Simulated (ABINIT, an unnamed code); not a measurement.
# Mo (Im-3m): electron-phonon coupling, part 5 of 7

How strong is the electron-phonon coupling in Mo (Im-3m)?

ABINIT 10.8.3; DFT PBE, scalar-relativistic, plane waves, PseudoDojo norm-conserving pseudopotentials.

So far. Step 7 (Interpolated phonon bands): All branches are real along the path. Step 8 (Density of states): At 300 K the heat capacity has reached 93 % of the Dulong-Petit value. The relaxed cell has a = 3.161 Å (conventional setting).

### Step 10. Coupling on the Fermi surface (continued)

Couplings of single modes at the solved wavevectors; frequencies and widths converted from Hartree. Mode couplings, the first 40 of 45 rows:

| q (fractions) | mode | frequency (cm⁻¹) | lambda | linewidth (GHz) |
| --- | --- | --- | --- | --- |
| 0.1667 0 0 | 1 | 76.4 | 0.0894 | 3.64 |
| 0.1667 0 0 | 2 | 93.8 | 0.1198 | 7.36 |
| 0.1667 0 0 | 3 | 145.5 | 0.1358 | 20.06 |
| 0.3333 0 0 | 1 | 144.5 | 0.0566 | 8.24 |
| 0.3333 0 0 | 2 | 164 | 0.0522 | 9.8 |
| 0.3333 0 0 | 3 | 228.9 | 0.2547 | 93.08 |
| 0.5 0 0 | 1 | 149.5 | 0.3134 | 48.86 |
| 0.5 0 0 | 2 | 198.3 | 0.0349 | 9.57 |
| 0.5 0 0 | 3 | 263.3 | 0.3356 | 162.2 |
| 0.1667 0.1667 0 | 1 | 141.7 | 0.0817 | 11.44 |
| 0.1667 0.1667 0 | 2 | 144.1 | 0.1628 | 23.6 |
| 0.1667 0.1667 0 | 3 | 210.9 | 0.0639 | 19.81 |
| 0.3333 0.1667 0 | 1 | 178.5 | 0.1259 | 27.98 |
| 0.3333 0.1667 0 | 2 | 197.5 | 0.0586 | 15.93 |
| 0.3333 0.1667 0 | 3 | 241.7 | 0.0792 | 32.28 |
| 0.3333 0.3333 0 | 1 | 209.2 | 0.0601 | 18.35 |
| 0.3333 0.3333 0 | 2 | 226.4 | 0.0292 | 10.45 |
| 0.3333 0.3333 0 | 3 | 226.4 | 0.0364 | 13.02 |
| 0.1667 0.1667 0.1667 | 1 | 190.8 | 0.0255 | 6.47 |
| 0.1667 0.1667 0.1667 | 2 | 190.8 | 0.0265 | 6.72 |
| 0.1667 0.1667 0.1667 | 3 | 225.4 | 0.0495 | 17.56 |
| 0.3333 0.1667 0.1667 | 1 | 201.2 | 0.0951 | 26.87 |
| 0.3333 0.1667 0.1667 | 2 | 214.7 | 0.0295 | 9.48 |
| 0.3333 0.1667 0.1667 | 3 | 232.1 | 0.0866 | 32.52 |
| -0.1667 0.1667 0.1667 | 1 | 107.8 | 0.0917 | 7.44 |
| -0.1667 0.1667 0.1667 | 2 | 107.8 | 0.0917 | 7.44 |
| -0.1667 0.1667 0.1667 | 3 | 203.6 | 0.0216 | 6.26 |
| -0.3333 0.3333 0.1667 | 1 | 157.5 | 0.1629 | 28.18 |
| -0.3333 0.3333 0.1667 | 2 | 166.9 | 0.242 | 47.04 |
| -0.3333 0.3333 0.1667 | 3 | 241.5 | 0.1385 | 56.36 |
| 0.5 0.5 0.1667 | 1 | 163 | 0.4009 | 74.29 |
| 0.5 0.5 0.1667 | 2 | 217.2 | 0.0468 | 15.38 |
| 0.5 0.5 0.1667 | 3 | 249.7 | 0.1166 | 50.74 |
| -0.3333 0.5 0.1667 | 1 | 188.1 | 0.2375 | 58.63 |
| -0.3333 0.5 0.1667 | 2 | 204.7 | 0.0927 | 27.11 |
| -0.3333 0.5 0.1667 | 3 | 246.2 | 0.0623 | 26.33 |
| -0.3333 0.3333 0.3333 | 1 | 181.8 | 0.3197 | 73.69 |
| -0.3333 0.3333 0.3333 | 2 | 181.8 | 0.3197 | 73.69 |
| -0.3333 0.3333 0.3333 | 3 | 257.1 | 0.0889 | 41.01 |
| 0.5 0.5 0.3333 | 1 | 183.9 | 0.4553 | 107.4 |

ω_log is not in the output file: it is worked out here from the mode couplings with the weights of the stars. The run also writes an interpolated α²F; it is smeared by 3 meV, which distorts soft spectra, and is not used here.

λ sums to 0.40 on the q mesh, where the acoustic modes at Γ count as zero; the strongest single coupling, 0.46, is that of mode 1 at q = (0.5 0.5 0.3333) (the Gaussian sums give totals of 0.46 and 0.53).

### Step 11. Coupling on the Fermi surface

The same sum with Gaussians of 0.14 eV shows how far λ hangs on the way of summing.

The input, eph.abi:

```
# electron-phonon driver
optdriver 7
eph_task 1
getwfk_filepath "nscfo_WFK"
getddb_filepath "all_DDB"
getdvdb_filepath "all_DVDB"
ddb_ngqpt 6 6 6
eph_intmeth 1
eph_fsmear 0.005
eph_fsewin 0.15
symdynmat 0
dipdip 0
dipquad 0
quadquad 0
ph_ngqpt 18 18 18
ph_nqshift 1
ph_qshift 0.0 0.0 0.0
ph_intmeth 1
ph_smear 3.0 meV
ph_ndivsm 8
ph_nqpath 6
ph_qpath 
    0.0 0.0 0.0
    0.5 -0.5 0.5
    0.0 0.0 0.5
    0.0 0.0 0.0
    0.25 0.25 0.25
    0.5 -0.5 0.5
prtphdos 0

# basis, mesh and filling
ecut 36.0
ngkpt 24 24 24
nshiftk 1
shiftk 0.0 0.0 0.0
istwfk *1
occopt 7
tsmear 0.01
nband 13
nstep 100
diemac 1000000.0
prtebands 0
prtgsr 0

# cell and atoms
acell 5.173722897 5.173722897 5.173722897
rprim 
    -0.5773502692 0.5773502692 0.5773502692
    0.5773502692 -0.5773502692 0.5773502692
    0.5773502692 0.5773502692 -0.5773502692
ntypat 1
znucl 42
natom 1
typat 1
xred 
    0.0 0.0 0.0
pp_dirpath "./pseudo"
pseudos "Mo.upf"
```

Launch:

```console
$ OMP_NUM_THREADS=1 mpirun -n 16 abinit eph.abi > eph.log
```

eph.abo, the main output file:

```text
[banners, grids, parts of the stress and lines that vanish by symmetry left out]
- input  file    -> eph.abi
- output file    -> eph.abo
- root for input  files -> ephi
- root for output files -> epho

 Symmetries : space group Im -3 m (#229); Bravais cI (body-center cubic)
================================================================================
 Values of the parameters that define the memory need of the present run
     intxc =       0    ionmov =       0      iscf =       7    lmnmax =       6
     lnmax =       6     mgfft =      30  mpssoang =       3    mqgrid =    3001
     natom =       1  nloc_mem =       1    nspden =       1   nspinor =       1
    nsppol =       1      nsym =      48    n1xccc =    2501    ntypat =       1
    occopt =       7   xclevel =       2
-    mband =          13        mffmem =           1         mkmem =          26
       mpw =        1144          nfft =       27000          nkpt =         413
================================================================================
================================================================================

--------------------------------------------------------------------------------
------------- Echo of variables that govern the present computation ------------
--------------------------------------------------------------------------------
-
- outvars: echo of selected default values
-   iomode0 =  0 , fftalg0 =312 , wfoptalg0 =  0
-
- outvars: echo of global parameters not present in the input file
-  max_nthreads =    1
-
 -outvars: echo values of preprocessed input variables --------
            acell      5.1737228970E+00  5.1737228970E+00  5.1737228970E+00 Bohr
              amu      9.59400000E+01
        ddb_ngqpt        6    6    6
           dipdip           0
          dipquad           0
             ecut      3.60000000E+01 Hartree
       eph_fsewin      1.50000000E-01 Hartree
       eph_fsmear      5.00000000E-03 Hartree
      eph_intmeth           1
-          fftalg         312
           istwfk        1    0    0    0    0    0    0    0    0    0
                         0    0    1    0    0    0    0    0    0    0
                         0    0    0    0    0    0    0    0    0    0
                         0    0    0    0    0    0    0    0    0    0
                         0    0    0    0    0    0    0    0    0    0
                       outvar_i_n : Printing only first  50 k-points.
              ixc     -101130
              kpt      0.00000000E+00  0.00000000E+00  0.00000000E+00
                       4.16666667E-02  0.00000000E+00  0.00000000E+00
                       8.33333333E-02  0.00000000E+00  0.00000000E+00
                       1.25000000E-01  0.00000000E+00  0.00000000E+00
                       [...]
                       outvar_i_n : Printing only first  50 k-points.
         kptrlatt       24    0    0      0   24    0      0    0   24
          kptrlen      1.24169350E+02
P           mkmem          26
            natom           1
            nband          13
            ngfft          30      30      30
             nkpt         413
            nstep         100
             nsym          48
           ntypat           1
              occ      2.000000  2.000000  2.000000  2.000000  2.000000  2.000000
                       2.000000  0.000000  0.000000  0.000000  0.000000  0.000000
                       0.000000
                       2.000000  2.000000  2.000000  2.000000  2.000000  2.000000
                       [...]
                       prtocc : prtvol=0, do not print more k-points.
           occopt           7
        optdriver           7
       ph_intmeth        1
        ph_ndivsm           8
         ph_ngqpt       18   18   18
        ph_nqpath           6
         ph_smear      1.10247967E-04 Hartree
        prtebands           0
           prtgsr           0
         prtphdos           0
         quadquad           0
            rprim     -5.7735026920E-01  5.7735026920E-01  5.7735026920E-01
                       5.7735026920E-01 -5.7735026920E-01  5.7735026920E-01
                       5.7735026920E-01  5.7735026920E-01 -5.7735026920E-01
          spgroup         229
        symdynmat        0
           symrel      1  0  0   0  1  0   0  0  1      -1  0  0   0 -1  0   0  0 -1
                      -1 -1 -1   0  0  1   0  1  0       1  1  1   0  0 -1   0 -1  0
                       0  1  0   1  0  0  -1 -1 -1       0 -1  0  -1  0  0   1  1  1
                       0  0  1  -1 -1 -1   1  0  0       0  0 -1   1  1  1  -1  0  0
                       [...]
            typat      1
              wtk        0.00007    0.00087    0.00087    0.00087    0.00087    0.00087
                         0.00087    0.00087    0.00087    0.00087    0.00087    0.00087
                         0.00043    0.00174    0.00347    0.00347    0.00347    0.00347
                         0.00347    0.00347    0.00347    0.00347    0.00347    0.00347
                       [...]
                       outvars : Printing only first  50 k-points.
            znucl       42.00000

================================================================================

 chkinp: Checking input parameters for consistency.

================================================================================
== DATASET  1 ==================================================================
-   mpi_nproc: 16, omp_nthreads: 1 (-1 if OMP is not activated)

--- !DatasetInfo
iteration_state: {dtset: 1, }
dimensions: {natom: 1, nkpt: 413, mband: 13, nsppol: 1, nspinor: 1, nspden: 1, mpw: 1144, }
cutoff_energies: {ecut:  36.0, pawecutdg:  -1.0, }
electrons: {nelect:   1.40000000E+01, charge:   0.00000000E+00, occopt:   7.00000000E+00, tsmear:   1.00000000E-02, }
meta: {optdriver: 7, eph_task: 1, }
...

 mkfilename: getwfk from: nscfo_WFK

 mkfilename: getddb from: all_DDB

 mkfilename: getdvdb from: all_DVDB

- Reading GS states from WFK file: nscfo_WFK
- Reading DDB from file: all_DDB
- Reading DVDB from file: all_DVDB

  ==== Info on the Cryst% object ====
 Real(R)+Recip(G) space primitive vectors, cartesian coordinates (Bohr,Bohr^-1):
 R(1)= -2.9870503  2.9870503  2.9870503  G(1)=  0.0000000  0.1673892  0.1673892
 R(2)=  2.9870503 -2.9870503  2.9870503  G(2)=  0.1673892  0.0000000  0.1673892
 R(3)=  2.9870503  2.9870503 -2.9870503  G(3)=  0.1673892  0.1673892  0.0000000
 Unit cell volume ucvol=  1.0660746E+02 bohr^3
 Angles (23,13,12)=  1.09471221E+02  1.09471221E+02  1.09471221E+02 degrees
 Time-reversal symmetry is present
 Reduced atomic positions [iatom, xred, symbol]:
    1)    0.0000000  0.0000000  0.0000000  Mo

 DDB file with 16 blocks has been read.
- Cannot find dielectric tensor and Born effective charges in DDB file: all_DDB
 Values initialized with zeros.
- Cannot find quadrupole tensor in DDB file: all_DDB
 Values initialized with zeros.
       Homogeneous q point set in the B.Z.
 Grid q points  :      216
 greater than 80, so only write 20 of them
  1)   0.00000000E+00  0.00000000E+00  0.00000000E+00
  2)   1.66666667E-01  0.00000000E+00  0.00000000E+00
  3)   3.33333333E-01  0.00000000E+00  0.00000000E+00
  4)   5.00000000E-01  0.00000000E+00  0.00000000E+00
  5)  -3.33333333E-01  0.00000000E+00  0.00000000E+00
  6)  -1.66666667E-01  0.00000000E+00  0.00000000E+00
  7)   0.00000000E+00  1.66666667E-01  0.00000000E+00
  8)   1.66666667E-01  1.66666667E-01  0.00000000E+00
  9)   3.33333333E-01  1.66666667E-01  0.00000000E+00
 10)   5.00000000E-01  1.66666667E-01  0.00000000E+00
 11)  -3.33333333E-01  1.66666667E-01  0.00000000E+00
 12)  -1.66666667E-01  1.66666667E-01  0.00000000E+00
 13)   0.00000000E+00  3.33333333E-01  0.00000000E+00
 14)   1.66666667E-01  3.33333333E-01  0.00000000E+00
 15)   3.33333333E-01  3.33333333E-01  0.00000000E+00
 16)   5.00000000E-01  3.33333333E-01  0.00000000E+00
 17)  -3.33333333E-01  3.33333333E-01  0.00000000E+00
 18)  -1.66666667E-01  3.33333333E-01  0.00000000E+00
 19)   0.00000000E+00  5.00000000E-01  0.00000000E+00
 20)   1.66666667E-01  5.00000000E-01  0.00000000E+00

 The interatomic forces have been obtained

--- Pseudopotential description ------------------------------------------------
- pspini: atom type   1  psp file is ./pseudo/Mo.upf

   2.23397132E+02                                ecore*ucvol(ha*bohr**3)
--------------------------------------------------------------------------------

 Linear tetrahedron method.
 Mesh step:  10.0 (meV) with npts: 9031
 From emin: -48.7 to emax:  41.6 (eV)
 Number of k-points in the IBZ: 413
 Fermi level:   1.70588444E+01 (eV)
 Total electron DOS at Fermi level in states/eV:   5.97352370E-01
 Total number of electrons at eF:   14.0

- Writing electron DOS to file: epho_EDOS

 ==== Fermi surface info ====
 FS integration done with gaussian method and broadening:  0.1 (meV)
 Total number of k-points in the full mesh: 13824
 For spin: 1
    Number of BZ k-points close to the Fermi surface: 13824 [100.0 %]
    Maximum number of bands crossing the Fermi level: 6
    min band: 5
    Max band: 10

 q-point =    0.000000E+00    0.000000E+00    0.000000E+00
 Mode number    Frequency (Ha)  Linewidth (Ha)  Lambda(q,n)
    1        0.000000E+00    0.000000E+00    0.000000E+00
    2        0.000000E+00    0.000000E+00    0.000000E+00
    3        0.000000E+00    0.000000E+00    0.000000E+00

 q-point =    1.666667E-01    0.000000E+00    0.000000E+00
 Mode number    Frequency (Ha)  Linewidth (Ha)  Lambda(q,n)
    1        3.480490E-04    5.351266E-07    8.650566E-02
    2        4.275191E-04    8.121638E-07    8.701648E-02
    3        6.629960E-04    2.021133E-06    9.004134E-02

 q-point =    3.333333E-01    0.000000E+00    0.000000E+00
 Mode number    Frequency (Ha)  Linewidth (Ha)  Lambda(q,n)
    1        6.583340E-04    2.009552E-06    9.079786E-02
    2        7.472050E-04    1.368039E-06    4.798304E-02
    3        1.042917E-03    1.250802E-05    2.251946E-01

 q-point =    5.000000E-01    0.000000E+00    0.000000E+00
 Mode number    Frequency (Ha)  Linewidth (Ha)  Lambda(q,n)
    1        6.811729E-04    1.548256E-05    6.534268E-01
    2        9.032988E-04    2.577661E-06    6.186312E-02
    3        1.199502E-03    1.010206E-05    1.374917E-01

 q-point =    1.666667E-01    1.666667E-01    0.000000E+00
 Mode number    Frequency (Ha)  Linewidth (Ha)  Lambda(q,n)
    1        6.457084E-04    1.856095E-06    8.717583E-02
    2        6.567893E-04    4.073641E-06    1.849266E-01
[...]
q-point =    3.333333E-01    1.666667E-01    0.000000E+00
 Mode number    Frequency (Ha)  Linewidth (Ha)  Lambda(q,n)
[...]
q-point =    3.333333E-01    3.333333E-01    0.000000E+00
 Mode number    Frequency (Ha)  Linewidth (Ha)  Lambda(q,n)
[...]
q-point =    1.666667E-01    1.666667E-01    1.666667E-01
 Mode number    Frequency (Ha)  Linewidth (Ha)  Lambda(q,n)
[...]
q-point =    3.333333E-01    1.666667E-01    1.666667E-01
 Mode number    Frequency (Ha)  Linewidth (Ha)  Lambda(q,n)
[...]
q-point =   -1.666667E-01    1.666667E-01    1.666667E-01
 Mode number    Frequency (Ha)  Linewidth (Ha)  Lambda(q,n)
[...]
q-point =   -3.333333E-01    3.333333E-01    1.666667E-01
 Mode number    Frequency (Ha)  Linewidth (Ha)  Lambda(q,n)
[...]
q-point =    5.000000E-01    5.000000E-01    1.666667E-01
 Mode number    Frequency (Ha)  Linewidth (Ha)  Lambda(q,n)
[...]
q-point =   -3.333333E-01    5.000000E-01    1.666667E-01
 Mode number    Frequency (Ha)  Linewidth (Ha)  Lambda(q,n)
[...]
q-point =   -3.333333E-01    3.333333E-01    3.333333E-01
 Mode number    Frequency (Ha)  Linewidth (Ha)  Lambda(q,n)
[...]
3        1.171541E-03    1.285494E-05    1.834105E-01

 q-point =    5.000000E-01    5.000000E-01    3.333333E-01
 Mode number    Frequency (Ha)  Linewidth (Ha)  Lambda(q,n)
    1        8.378597E-04    1.728644E-05    4.822053E-01
    2        9.683361E-04    1.475196E-05    3.080820E-01
    3        1.024628E-03    2.169816E-05    4.047244E-01

 q-point =    5.000000E-01    5.000000E-01    5.000000E-01
 Mode number    Frequency (Ha)  Linewidth (Ha)  Lambda(q,n)
    1        8.640517E-04    2.876725E-05    7.545495E-01
    2        8.640517E-04    2.876725E-05    7.545495E-01
    3        8.640517E-04    2.876723E-05    7.545489E-01

 lambda=   0.4617

== END DATASET(S) ==============================================================
================================================================================

 -outvars: echo values of variables after computation
            acell      5.1737228970E+00  5.1737228970E+00  5.1737228970E+00 Bohr
           etotal      0.0000000000E+00
            fcart      0.0000000000E+00  0.0000000000E+00  0.0000000000E+00
           strten      0.0000000000E+00  0.0000000000E+00  0.0000000000E+00
================================================================================
```

This step gave:

```yaml
electron_phonon_coupling_constant: 0.4617
logarithmic_mean_frequency_weighted_by_the_coupling: 266.4 K
```

Couplings of single modes at the solved wavevectors; frequencies and widths converted from Hartree. Mode couplings, the first 40 of 45 rows:

| q (fractions) | mode | frequency (cm⁻¹) | lambda | linewidth (GHz) |
| --- | --- | --- | --- | --- |
| 0.1667 0 0 | 1 | 76.4 | 0.0865 | 3.52 |
| 0.1667 0 0 | 2 | 93.8 | 0.087 | 5.34 |
| 0.1667 0 0 | 3 | 145.5 | 0.09 | 13.3 |
| 0.3333 0 0 | 1 | 144.5 | 0.0908 | 13.22 |
| 0.3333 0 0 | 2 | 164 | 0.048 | 9 |
| 0.3333 0 0 | 3 | 228.9 | 0.2252 | 82.3 |
| 0.5 0 0 | 1 | 149.5 | 0.6534 | 101.9 |
| 0.5 0 0 | 2 | 198.3 | 0.0619 | 16.96 |
| 0.5 0 0 | 3 | 263.3 | 0.1375 | 66.47 |
| 0.1667 0.1667 0 | 1 | 141.7 | 0.0872 | 12.21 |
| 0.1667 0.1667 0 | 2 | 144.1 | 0.1849 | 26.8 |
| 0.1667 0.1667 0 | 3 | 210.9 | 0.0725 | 22.47 |
| 0.3333 0.1667 0 | 1 | 178.5 | 0.1503 | 33.39 |
| 0.3333 0.1667 0 | 2 | 197.5 | 0.061 | 16.59 |
| 0.3333 0.1667 0 | 3 | 241.7 | 0.079 | 32.18 |
| 0.3333 0.3333 0 | 1 | 209.2 | 0.0506 | 15.45 |
| 0.3333 0.3333 0 | 2 | 226.4 | 0.1003 | 35.87 |
| 0.3333 0.3333 0 | 3 | 226.4 | 0.1003 | 35.87 |
| 0.1667 0.1667 0.1667 | 1 | 190.8 | 0.0474 | 12.05 |
| 0.1667 0.1667 0.1667 | 2 | 190.8 | 0.0474 | 12.05 |
| 0.1667 0.1667 0.1667 | 3 | 225.4 | 0.079 | 28 |
| 0.3333 0.1667 0.1667 | 1 | 201.2 | 0.1062 | 30 |
| 0.3333 0.1667 0.1667 | 2 | 214.7 | 0.0543 | 17.47 |
| 0.3333 0.1667 0.1667 | 3 | 232.1 | 0.1195 | 44.88 |
| -0.1667 0.1667 0.1667 | 1 | 107.8 | 0.0851 | 6.9 |
| -0.1667 0.1667 0.1667 | 2 | 107.8 | 0.0851 | 6.9 |
| -0.1667 0.1667 0.1667 | 3 | 203.6 | 0.0446 | 12.89 |
| -0.3333 0.3333 0.1667 | 1 | 157.5 | 0.1864 | 32.24 |
| -0.3333 0.3333 0.1667 | 2 | 166.9 | 0.2784 | 54.11 |
| -0.3333 0.3333 0.1667 | 3 | 241.5 | 0.1582 | 64.4 |
| 0.5 0.5 0.1667 | 1 | 163 | 0.476 | 88.22 |
| 0.5 0.5 0.1667 | 2 | 217.2 | 0.0597 | 19.63 |
| 0.5 0.5 0.1667 | 3 | 249.7 | 0.1189 | 51.71 |
| -0.3333 0.5 0.1667 | 1 | 188.1 | 0.285 | 70.37 |
| -0.3333 0.5 0.1667 | 2 | 204.7 | 0.1194 | 34.92 |
| -0.3333 0.5 0.1667 | 3 | 246.2 | 0.0912 | 38.53 |
| -0.3333 0.3333 0.3333 | 1 | 181.8 | 0.3696 | 85.2 |
| -0.3333 0.3333 0.3333 | 2 | 181.8 | 0.3696 | 85.2 |
| -0.3333 0.3333 0.3333 | 3 | 257.1 | 0.1834 | 84.58 |
| 0.5 0.5 0.3333 | 1 | 183.9 | 0.4822 | 113.7 |

ω_log is not in the output file: it is worked out here from the mode couplings with the weights of the stars. The run also writes an interpolated α²F; it is smeared by 3 meV, which distorts soft spectra, and is not used here.

λ sums to 0.46 on the q mesh, where the acoustic modes at Γ count as zero, against 0.40 by tetrahedra; the strongest single coupling, 0.75, is that of mode 1 at q = (0.5 0.5 0.5).

(Continued in part 6 of 7.)

[Host names and launcher messages were left out of these logs when they were recorded.]

[Logs are printed without paths, hosts, clocks, repeated set-up lines and the standing remarks that a program may print on its own settings, such as how far it seeks lower states.]

[Hosts, paths, dates, database ids (printed as entryN), source tags and the programs' standing remarks are cut or masked in the printed files.]
